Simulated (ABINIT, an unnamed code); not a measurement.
## Rhodium: vibrational entropy S against temperature, fitted and tested on a withheld row

The database entry behind the starting cell differs from later determinations by our own check (an axis about 0.2 % short against later determinations), so it need not match the best structure at ambient conditions.

System: Rhodium, 1 Rh in the cell, space group Fm-3m. Cell as run: a = 2.711, b = 2.711, c = 2.711 Å, angles 60.0, 60.0, 60.0°, 1 atoms.

Method: DFT PBE, scalar-relativistic, plane waves, PseudoDojo norm-conserving pseudopotentials (ABINIT 10.8.3). Settings shared by all rows: cutoff 40 Ha, 12×12×12 k-mesh, nonlocal form Legendre, Gaussian occupations, smearing width 0.01 Ha, 6×6×6 q-mesh, DOS mesh 20×20×20. The electron-phonon coupling of Rhodium (Fm-3m) is weak, λ = 0.40 with ω_log = 242 K, which gives an estimated Tc of 0.41 K at μ* = 0.13; the meshes were not tested. The base run prints -1.2 GPa, mostly the error of a finite basis; the relaxation, with a smoothed and higher cutoff, had brought the cell to rest. λ is 0.40 by tetrahedra on the dense mesh and 0.39 by the unnamed code's sums without a broadening; neither is converged in the meshes. These are harmonic frequencies at zero temperature: anharmonic shifts and linewidths and thermal expansion are left out. The cutoff lies under the value recommended for these files.

Harmonic thermodynamic functions per atom, summed over the density of states scaled to three modes an atom; melting is ignored.

Computed values, one withheld:

| temperature (K) | vibrational entropy S (J/mol-atom/K) |
| --- | --- |
| 0 | 0.00 |
| 50 | 1.68 |
| 100 | 8.92 |
| 200 | 22.28 |
| 300 | 31.56 |
| 400 | 38.44 |
| 500 | 43.86 |
| 600 | ? |
| 700 | 52.13 |
| 800 | 55.43 |
| 900 | 58.35 |
| 1000 | 60.96 |

Q: Fit the rows given and predict the vibrational entropy S at temperature = 600 K.

**Law.** At high temperature the harmonic entropy is S = 3R [ln(T/θ₀) + 1] + b/T², with kθ₀ the geometric mean of ħω, so S − 3R ln T is a straight line in 1/T² (3R = 24.943 J/(mol K), T in K). Only rows from 300 K up are used. In symbols, S − 3R ln T = c0 + c1 (10⁴/T²), with vibrational entropy S in J/mol-atom/K.

**Fit.** Least squares on 7 rows: the means are 0.0388556 for 10⁴/T² and -111.161 for S − 3R ln T; the sums about the means are Sxx = 0.00819644 and Sxy = 0.0512102. So c1 = Sxy/Sxx = 6.2479 and c0 = -111.161 − c1 × 0.0388556 = -111.403.

| temperature (K) | 10⁴/T² | S − 3R ln T | computed | fit | computed − fit |
| --- | --- | --- | --- | --- | --- |
| 300 | 0.11111 | -110.7117 | 31.56 | 31.563 | -0.003 |
| 400 | 0.0625 | -111.0075 | 38.44 | 38.435 | 0.005 |
| 500 | 0.04 | -111.1535 | 43.86 | 43.860 | 0.000 |
| 700 | 0.020408 | -111.2762 | 52.13 | 52.131 | -0.001 |
| 800 | 0.015625 | -111.3069 | 55.43 | 55.432 | -0.002 |
| 900 | 0.012346 | -111.3249 | 58.35 | 58.349 | 0.001 |
| 1000 | 0.01 | -111.3429 | 60.96 | 60.962 | -0.002 |

The intercept is 3R (1 − ln θ₀), so θ₀ = exp(1 − c0/3R) = 237 K, or 164 cm⁻¹.

**Prediction.** At temperature = 600 K, 10⁴/T² = 0.027778, the fit gives S − 3R ln T = -111.2294, so the law predicts 48.332 J/mol-atom/K. The computed value is 48.33 J/mol-atom/K, within one unit of its last digit of the prediction. The row lies between fitted rows, so this is an interpolation.

Measured cost of this study's runs, whether or not they are used above (ABINIT, PBE, Rh, 1 atom, k-mesh 12×12×12, cutoff 40 Ha), on shared hosts:

| run | q-mesh | hardware | wall time |
| --- | --- | --- | --- |
| single point | – | 16 MPI ranks of Arm Neoverse V2 | 3.8 s |
| phonons by linear response | 6×6×6 | 16 MPI ranks of Arm Neoverse V2 | 31 min |
| phonon density of states | 6×6×6 | 1 thread of Arm Neoverse V2 | 0.68 s |

Each time is that of one step. Some steps read the files of earlier runs, which need not all be listed here.

[Hosts, paths, dates, database ids (printed as entryN), source tags and the programs' standing remarks are cut or masked in the printed files.]
